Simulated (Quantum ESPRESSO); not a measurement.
## Magnetic state of Ca2CuO3 from several starts

Does Ca2CuO3 prefer parallel or opposed moments, or none?

Calculated with Quantum ESPRESSO 7.5; PBE with U = 6 eV on Cu d (ortho-atomic projectors); plane waves with GBRV 1.5 PBE potentials, no spin-orbit coupling.

### Step 1. The structure

Symmetry: Immm, No. 71, orthorhombic system. Conventional cell: a = 3.259 Å, b = 3.779 Å, c = 12.239 Å, α = 90.00°, β = 90.00°, γ = 90.00°. Nearest to Ca lie 7 O at 2.33 to 2.50 Å. Cu has 4 O at 1.89 to 1.96 Å nearest. Nearest to O lie 1 Cu at 1.96 Å and 5 Ca at 2.33 to 2.50 Å. Nearest to O lie 2 Cu at 1.89 Å and 4 Ca at 2.45 Å. Farther neighbours and most contacts between anions are not listed.

As a file:

```cif
data_structure
_symmetry_space_group_name_H-M 'Immm'
_symmetry_Int_Tables_number 71
_cell_length_a 3.2590
_cell_length_b 3.7790
_cell_length_c 12.2390
_cell_angle_alpha 90.000
_cell_angle_beta 90.000
_cell_angle_gamma 90.000
_cell_volume 150.73
loop_
_atom_site_label
_atom_site_type_symbol
_atom_site_symmetry_multiplicity
_atom_site_Wyckoff_symbol
_atom_site_fract_x
_atom_site_fract_y
_atom_site_fract_z
_atom_site_occupancy
Ca1 Ca 4 j 0.50000 0.00000 0.85000 1
Cu1 Cu 2 d 0.00000 0.50000 0.00000 1
O1 O 4 j 0.50000 0.00000 0.66000 1
O2 O 2 a 0.00000 0.00000 0.00000 1
```

The cell comes from the Crystallography Open Database.

### Step 2. Start 1: ferro +

The signs are those of the starting moments on the seeded atoms, the atoms that are given a moment.

Input file pw.in:

```
&CONTROL
  calculation = 'scf'
  prefix = 'pwscf'
  outdir = './tmp'
  pseudo_dir = './pseudo'
  disk_io = 'nowf'
/
&SYSTEM
  ibrav = 0
  celldm(1) = 8
  nat = 6
  ntyp = 3
  ecutwfc = 40
  ecutrho = 280
  nbnd = 39
  occupations = 'smearing'
  smearing = 'fd'
  degauss = 0.00367493
  nspin = 2
  starting_magnetization(1) = 0
  starting_magnetization(2) = 0.0526
  starting_magnetization(3) = 0
/
&ELECTRONS
  conv_thr = 1.2d-08
  electron_maxstep = 150
  mixing_beta = 0.3
/
ATOMIC_SPECIES
Ca     40.0780 ca_pbe_v1.uspp.F.UPF
Cu     63.5460 cu_pbe_v1.2.uspp.F.UPF
O      15.9990 o_pbe_v1.2.uspp.F.UPF
CELL_PARAMETERS alat
  -0.3849135900097    0.4463296890600    1.4455223774559
   0.3849135900097   -0.4463296890600    1.4455223774559
   0.3849135900097    0.4463296890600   -1.4455223774559
ATOMIC_POSITIONS crystal
Ca      0.8500000000    0.3500000000    0.5000000000
Ca      0.1500000000    0.6500000000    0.5000000000
Cu      0.5000000000    0.0000000000    0.5000000000
O       0.6600000000    0.1600000000    0.5000000000
O       0.3400000000    0.8400000000    0.5000000000
O       0.0000000000    0.0000000000    0.0000000000
K_POINTS automatic
10 10 10 0 0 0
HUBBARD {ortho-atomic}
U Cu-3d 6.0000
```

The run is started by

```
OMP_NUM_THREADS=1 mpirun -n 4 pw.x -nk 4 -in pw.in > pw.out
```

The program printed:

```text
Program PWSCF v.7.5 starts

     Message from routine setup:
     using ibrav=0 with symmetry is DISCOURAGED, use correct ibrav instead

     K-points division:     npool     =       4
     Subspace diagonalization in iterative solution of the eigenvalue problem:

     G-vector sticks info
     --------------------
     sticks:   dense  smooth     PW     G-vecs:    dense   smooth      PW
     Sum        2437    1381    519                40227    17421    3955

     Using Slab Decomposition

     bravais-lattice index     =            0
     lattice parameter (alat)  =       8.0000  a.u.
     unit-cell volume          =     508.5970 (a.u.)^3
     number of atoms/cell      =            6
     number of atomic types    =            3
     number of electrons       =        57.00
     number of Kohn-Sham states=           39
     kinetic-energy cutoff     =      40.0000  Ry
     charge density cutoff     =     280.0000  Ry
     scf convergence threshold =      1.2E-08
     mixing beta               =       0.3000
     number of iterations used =            8  plain     mixing
     Exchange-correlation= SLA  PW   PBE  PBE
                           (   1   4   3   4   0   0   0)
     Hubbard projectors: ortho-atomic
     Hubbard parameters of DFT+U (Dudarev formulation) in eV:
     U(Cu-3d) =  6.0000

     Internal variables: lda_plus_u =T, lda_plus_u_kind = 0

     Internal variables: orbital_resolved =F, hub_pot_fix =F, apply_U = F

     celldm(1)=   8.000000  celldm(2)=   0.000000  celldm(3)=   0.000000
     celldm(4)=   0.000000  celldm(5)=   0.000000  celldm(6)=   0.000000

     crystal axes: (cart. coord. in units of alat)
               a(1) = (  -0.384914   0.446330   1.445522 )
               a(2) = (   0.384914  -0.446330   1.445522 )
               a(3) = (   0.384914   0.446330  -1.445522 )

     reciprocal axes: (cart. coord. in units 2 pi/alat)
               b(1) = (  0.000000  1.120248  0.345896 )
               b(2) = (  1.298993  0.000000  0.345896 )
               b(3) = (  1.298993  1.120248  0.000000 )

     PseudoPot. # 1 for Ca read from file:
     ca_pbe_v1.uspp.F.UPF
     Pseudo is Ultrasoft + core correction, Zval = 10.0
     Generated by new atomic code, or converted to UPF format
     Using radial grid of  845 points,  6 beta functions with:
                l(1) =   0
                l(2) =   0
                l(3) =   1
                l(4) =   1
                l(5) =   2
                l(6) =   2
     Q(r) pseudized with  8 coefficients,  rinner =    1.500   1.500   1.500
                                                       1.500   1.500

     PseudoPot. # 2 for Cu read from file:
     cu_pbe_v1.2.uspp.F.UPF
     Pseudo is Ultrasoft + core correction, Zval = 19.0
     Generated by new atomic code, or converted to UPF format
     Using radial grid of  867 points,  6 beta functions with:
                l(1) =   0
                l(2) =   0
                l(3) =   1
                l(4) =   1
                l(5) =   2
                l(6) =   2
     Q(r) pseudized with  8 coefficients,  rinner =    1.150   1.150   1.150
                                                       1.150   1.150

     PseudoPot. # 3 for O  read from file:
     o_pbe_v1.2.uspp.F.UPF
     Pseudo is Ultrasoft + core correction, Zval =  6.0
     Generated by new atomic code, or converted to UPF format
     Using radial grid of  737 points,  5 beta functions with:
                l(1) =   0
                l(2) =   0
                l(3) =   1
                l(4) =   1
                l(5) =   2
     Q(r) pseudized with  8 coefficients,  rinner =    0.900   0.900   0.900
                                                       0.900   0.900

     atomic species   valence    mass     pseudopotential
     Ca               10.00    40.07800     Ca( 1.00)
     Cu               19.00    63.54600     Cu( 1.00)
     O                 6.00    15.99900     O ( 1.00)

     Starting magnetic structure
     atomic species   magnetization
     Ca              0.000
     Cu              0.053
     O               0.000

      8 Sym. Ops., with inversion, found

   Cartesian axes

     site n.     atom                  positions (alat units)
         1        Ca     tau(   1) = (   0.0000000   0.4463297   1.0118657  )
         2        Ca     tau(   2) = (   0.3849136  -0.0000000   0.4336567  )
         3        Cu     tau(   3) = (   0.0000000   0.4463297   0.0000000  )
         4        O      tau(   4) = (   0.0000000   0.4463297   0.4625672  )
         5        O      tau(   5) = (   0.3849136   0.0000000   0.9829552  )
         6        O      tau(   6) = (   0.0000000   0.0000000   0.0000000  )

     number of k points=   171  Fermi-Dirac smearing, width (Ry)=  0.0037

     Number of k-points >= 100: set verbosity='high' to print them.

     Dense  grid:    40227 G-vectors     FFT dimensions: (  72,  72,  72)

     Smooth grid:    17421 G-vectors     FFT dimensions: (  54,  54,  54)

     Check: negative core charge=   -0.000003
     Generating pointlists ...
     new r_m :   0.2266 (alat units)  1.8127 (a.u.) for type    1
     new r_m :   0.1841 (alat units)  1.4729 (a.u.) for type    2
     new r_m :   0.1841 (alat units)  1.4729 (a.u.) for type    3

     Initial potential from superposition of free atoms

     starting charge      55.9891, renormalised to      57.0000

     STARTING HUBBARD OCCUPATIONS:

     =================== HUBBARD OCCUPATIONS ===================
     ------------------------ ATOM    3 ------------------------
     Tr[ns(  3)] (up, down, total) =   5.00000  3.00000  8.00000
     Atomic magnetic moment for atom   3 =   2.00000
     [... lines left out ...]
     Number of occupied Hubbard levels =    8.0000

     Atomic wfc used for Hubbard projectors are orthogonalized

     Starting wfcs are   45 randomized atomic wfcs

     Self-consistent Calculation

     iteration #  1     ecut=    40.00 Ry     beta= 0.30
     Davidson diagonalization with overlap
     ethr =  1.00E-02,  avg # of iterations =  2.0

     =================== HUBBARD OCCUPATIONS ===================
     ------------------------ ATOM    3 ------------------------
     Tr[ns(  3)] (up, down, total) =   4.88740  4.57566  9.46306
     Atomic magnetic moment for atom   3 =   0.31173
     [... lines left out ...]
     Number of occupied Hubbard levels =    9.4631

     total energy              =    -650.77400608 Ry
     estimated scf accuracy    <       0.94452598 Ry

     total magnetization       =     0.44 Bohr mag/cell
     absolute magnetization    =     0.53 Bohr mag/cell

     iteration #  2     ecut=    40.00 Ry     beta= 0.30
     Davidson diagonalization with overlap
     ethr =  1.66E-03,  avg # of iterations =  2.1

     total energy              =    -650.91518791 Ry
     estimated scf accuracy    <       0.08700434 Ry

     total magnetization       =     0.41 Bohr mag/cell
     absolute magnetization    =     0.47 Bohr mag/cell

     iteration #  3     ecut=    40.00 Ry     beta= 0.30
     Davidson diagonalization with overlap
     ethr =  1.53E-04,  avg # of iterations =  4.2

     total energy              =    -650.91854391 Ry
     estimated scf accuracy    <       0.03085617 Ry

     total magnetization       =     0.40 Bohr mag/cell
     absolute magnetization    =     0.45 Bohr mag/cell

     [... further iterations left out ...]

     iteration # 11     ecut=    40.00 Ry     beta= 0.30
     Davidson diagonalization with overlap
     ethr =  1.36E-08,  avg # of iterations =  2.5

     total energy              =    -650.92134198 Ry
     estimated scf accuracy    <       0.00000061 Ry

     total magnetization       =     0.40 Bohr mag/cell
     absolute magnetization    =     0.44 Bohr mag/cell

     iteration # 12     ecut=    40.00 Ry     beta= 0.30
     Davidson diagonalization with overlap
     ethr =  1.06E-09,  avg # of iterations =  2.1

     total energy              =    -650.92134222 Ry
     estimated scf accuracy    <       0.00000045 Ry

     total magnetization       =     0.40 Bohr mag/cell
     absolute magnetization    =     0.44 Bohr mag/cell

     iteration # 13     ecut=    40.00 Ry     beta= 0.30
     Davidson diagonalization with overlap
     ethr =  7.89E-10,  avg # of iterations =  2.0

     total energy              =    -650.92134232 Ry
     estimated scf accuracy    <       0.00000008 Ry

     total magnetization       =     0.40 Bohr mag/cell
     absolute magnetization    =     0.44 Bohr mag/cell

     iteration # 14     ecut=    40.00 Ry     beta= 0.30
     Davidson diagonalization with overlap
     ethr =  1.35E-10,  avg # of iterations =  2.0

     Magnetic moment per site  (integrated on atomic sphere of radius R)
     atom   1 (R=0.227)  charge=  7.5927  magn=  0.0008
     atom   2 (R=0.227)  charge=  7.5927  magn=  0.0008
     atom   3 (R=0.184)  charge= 16.3438  magn=  0.2712
     atom   4 (R=0.184)  charge=  5.1765  magn=  0.0336
     atom   5 (R=0.184)  charge=  5.1765  magn=  0.0336
     atom   6 (R=0.184)  charge=  5.2287  magn=  0.0515

     End of self-consistent calculation

     =================== HUBBARD OCCUPATIONS ===================
     ------------------------ ATOM    3 ------------------------
     Tr[ns(  3)] (up, down, total) =   4.79320  4.53378  9.32698
     Atomic magnetic moment for atom   3 =   0.25943
     [... lines left out ...]
     Number of occupied Hubbard levels =    9.3270

     Number of k-points >= 100: set verbosity='high' to print the bands.

     the Fermi energy is    10.1576 ev

!    total energy              =    -650.92134235 Ry
     estimated scf accuracy    <          6.8E-09 Ry
     smearing contrib. (-TS)   =      -0.00035406 Ry
     internal energy E=F+TS    =    -650.92098829 Ry

     The total energy is F=E-TS. E is the sum of the following terms:
     one-electron contribution =    -450.46215114 Ry
     hartree contribution      =     254.45665740 Ry
     xc contribution           =     -84.95190801 Ry
     ewald contribution        =    -370.07937705 Ry
     Hubbard energy            =       0.11579052 Ry

     total magnetization       =     0.40 Bohr mag/cell
     absolute magnetization    =     0.44 Bohr mag/cell

     convergence has been achieved in  14 iterations

=------------------------------------------------------------------------------=
   JOB DONE.
=------------------------------------------------------------------------------=
```

Run time: 10 min. Hardware: 4 MPI ranks of Arm Neoverse V1, shared host; peak memory 1.1 GiB; 40 min of CPU time.

Spin moment in the atom's sphere by atom:

| atom | spin moment in the atom's sphere (μB) |
| --- | --- |
| Ca1 | 0.001 |
| Ca2 | 0.001 |
| Cu3 | 0.271 |
| O4 | 0.034 |
| O5 | 0.034 |
| O6 | 0.051 |

Read from the output:

```yaml
smearing_term_ts: 0.004817 eV
magnetization: 0.397 μB
absolute_magnetization: 0.441 μB
final_state: ferromagnetic
```

Spin density in the ac plane of the conventional cell at fractional y = 0.000, with atoms of Ca and Cu and O within 0.2 Å of it.

Values in e/Å³, 24 rows by 14 columns, each cell a mean:
```
0.0 0.0 0.0 0.0 0.0 0.0 0.0 0.0 0.0 0.0 0.0 0.0 0.0 0.0
0.0 0.0 0.0 0.0 0.0 0.0 0.0 0.0 0.0 0.0 0.0 0.0 0.0 0.0
0.0 0.0 0.0 0.0 0.0 0.0 0.0 0.0 0.0 0.0 0.0 0.0 0.0 0.0
0.0 0.0 0.0 0.0 0.0 0.0 0.0 0.0 0.0 0.0 0.0 0.0 0.0 0.0
0.0 0.0 0.0 0.0 0.0 0.0 0.0 0.0 0.0 0.0 0.0 0.0 0.0 0.0
0.0 0.0 0.0 0.0 0.0 0.0 0.0 0.0 0.0 0.0 0.0 0.0 0.0 0.0
0.0 0.0 0.0 0.0 0.0 0.0 0.0 0.0 0.0 0.0 0.0 0.0 0.0 0.0
0.0 0.0 0.0 0.0 0.0 0.0 0.0 0.1 0.0 0.0 0.0 0.0 0.0 0.0
0.0 0.0 0.0 0.0 0.0 0.0 0.1 0.1 0.1 0.0 0.0 0.0 0.0 0.0
0.0 0.0 0.0 0.0 0.0 0.0 0.0 0.0 0.0 0.0 0.0 0.0 0.0 0.0
0.0 0.0 0.0 0.0 0.0 0.0 0.1 0.2 0.1 0.0 0.0 0.0 0.0 0.0
0.0 0.0 0.0 0.0 0.0 0.0 0.5 1.2 0.3 0.0 0.0 0.0 0.0 0.0
0.0 0.0 0.0 0.0 0.0 0.1 0.4 0.9 0.3 0.0 0.0 0.0 0.0 0.0
0.0 0.0 0.0 0.0 0.0 0.0 0.0 0.0 0.0 0.0 0.0 0.0 0.0 0.0
0.0 0.0 0.0 0.0 0.0 0.0 0.0 0.0 0.0 0.0 0.0 0.0 0.0 0.0
0.0 0.0 0.0 0.0 0.0 0.0 0.1 0.1 0.0 0.0 0.0 0.0 0.0 0.0
0.0 0.0 0.0 0.0 0.0 0.0 0.0 0.1 0.0 0.0 0.0 0.0 0.0 0.0
0.0 0.0 0.0 0.0 0.0 0.0 0.0 0.0 0.0 0.0 0.0 0.0 0.0 0.0
0.0 0.0 0.0 0.0 0.0 0.0 0.0 0.0 0.0 0.0 0.0 0.0 0.0 0.0
0.0 0.0 0.0 0.0 0.0 0.0 0.0 0.0 0.0 0.0 0.0 0.0 0.0 0.0
0.0 0.0 0.0 0.0 0.0 0.0 0.0 0.0 0.0 0.0 0.0 0.0 0.0 0.0
0.0 0.0 0.0 0.0 0.0 0.0 0.0 0.0 0.0 0.0 0.0 0.0 0.0 0.0
0.0 0.0 0.0 0.0 0.0 0.0 0.0 0.0 0.0 0.0 0.0 0.0 0.0 0.0
0.1 0.0 0.0 0.0 0.0 0.0 0.0 0.0 0.0 0.0 0.0 0.0 0.0 0.0
```
Columns run along a (3.3 Å), rows up along c (12.2 Å), edges of the conventional cell, whose origin can differ from the input's. Atoms in or near the plane, at fractional coordinates: Ca at (0.50, 0.85), Ca at (0.50, 0.15), Cu at (0.50, 0.50), O at (0.50, 0.66), O at (0.50, 0.34), O at (0.00, 0.00).

Valence density in the ac plane of the conventional cell at fractional y = 0.000, with atoms of Ca and Cu and O within 0.2 Å of it. It is the smooth field of the valence electrons, not physical close to the nuclei.

Ten steps, logarithmic in the rise over the least value, from '_' (0 e/Å³) to '@' (52 e/Å³), each cell a mean:
```
++==--..____________..::--==
......______......______....
______..::--======--..______
______..--====--====::..____
________::--======--..______
____________......__________
__________..::::::..________
______..::==++++==--::..____
______..::==++++==--::..____
________....::::::..________
________..::------::..______
______..--**@@@@%%++::..____
______..::++##%%##==::______
__________..::::....________
________..::------::..______
______..::==++++++--::..____
______..::--======::..______
__________........__________
__________....::....________
______..::========--::______
______..--==========::..____
________..::------::..______
--::....______________..::::
++++--::..__________..::==++
```
Columns run along a (3.3 Å), rows up along c (12.2 Å), edges of the conventional cell, whose origin can differ from the input's. Atoms in or near the plane, at fractional coordinates: Ca at (0.50, 0.85), Ca at (0.50, 0.15), Cu at (0.50, 0.50), O at (0.50, 0.66), O at (0.50, 0.34), O at (0.00, 0.00).

(Part 1 of 3 ends here.)

[Logs and program files are shortened in this print: banners, set-up blocks, solver, clock and traceback lines can be left out without a mark of their own.]

[Logs are printed without paths, hosts, clocks, repeated set-up lines and the standing remarks that a program may print on its own settings, such as how far it seeks lower states.]

[Hosts, paths, dates, database ids (printed as entryN), source tags and the programs' standing remarks are cut or masked in the printed files.]

[Where a cell is said to come from a database of computed structures, the database is the Materials Project.]
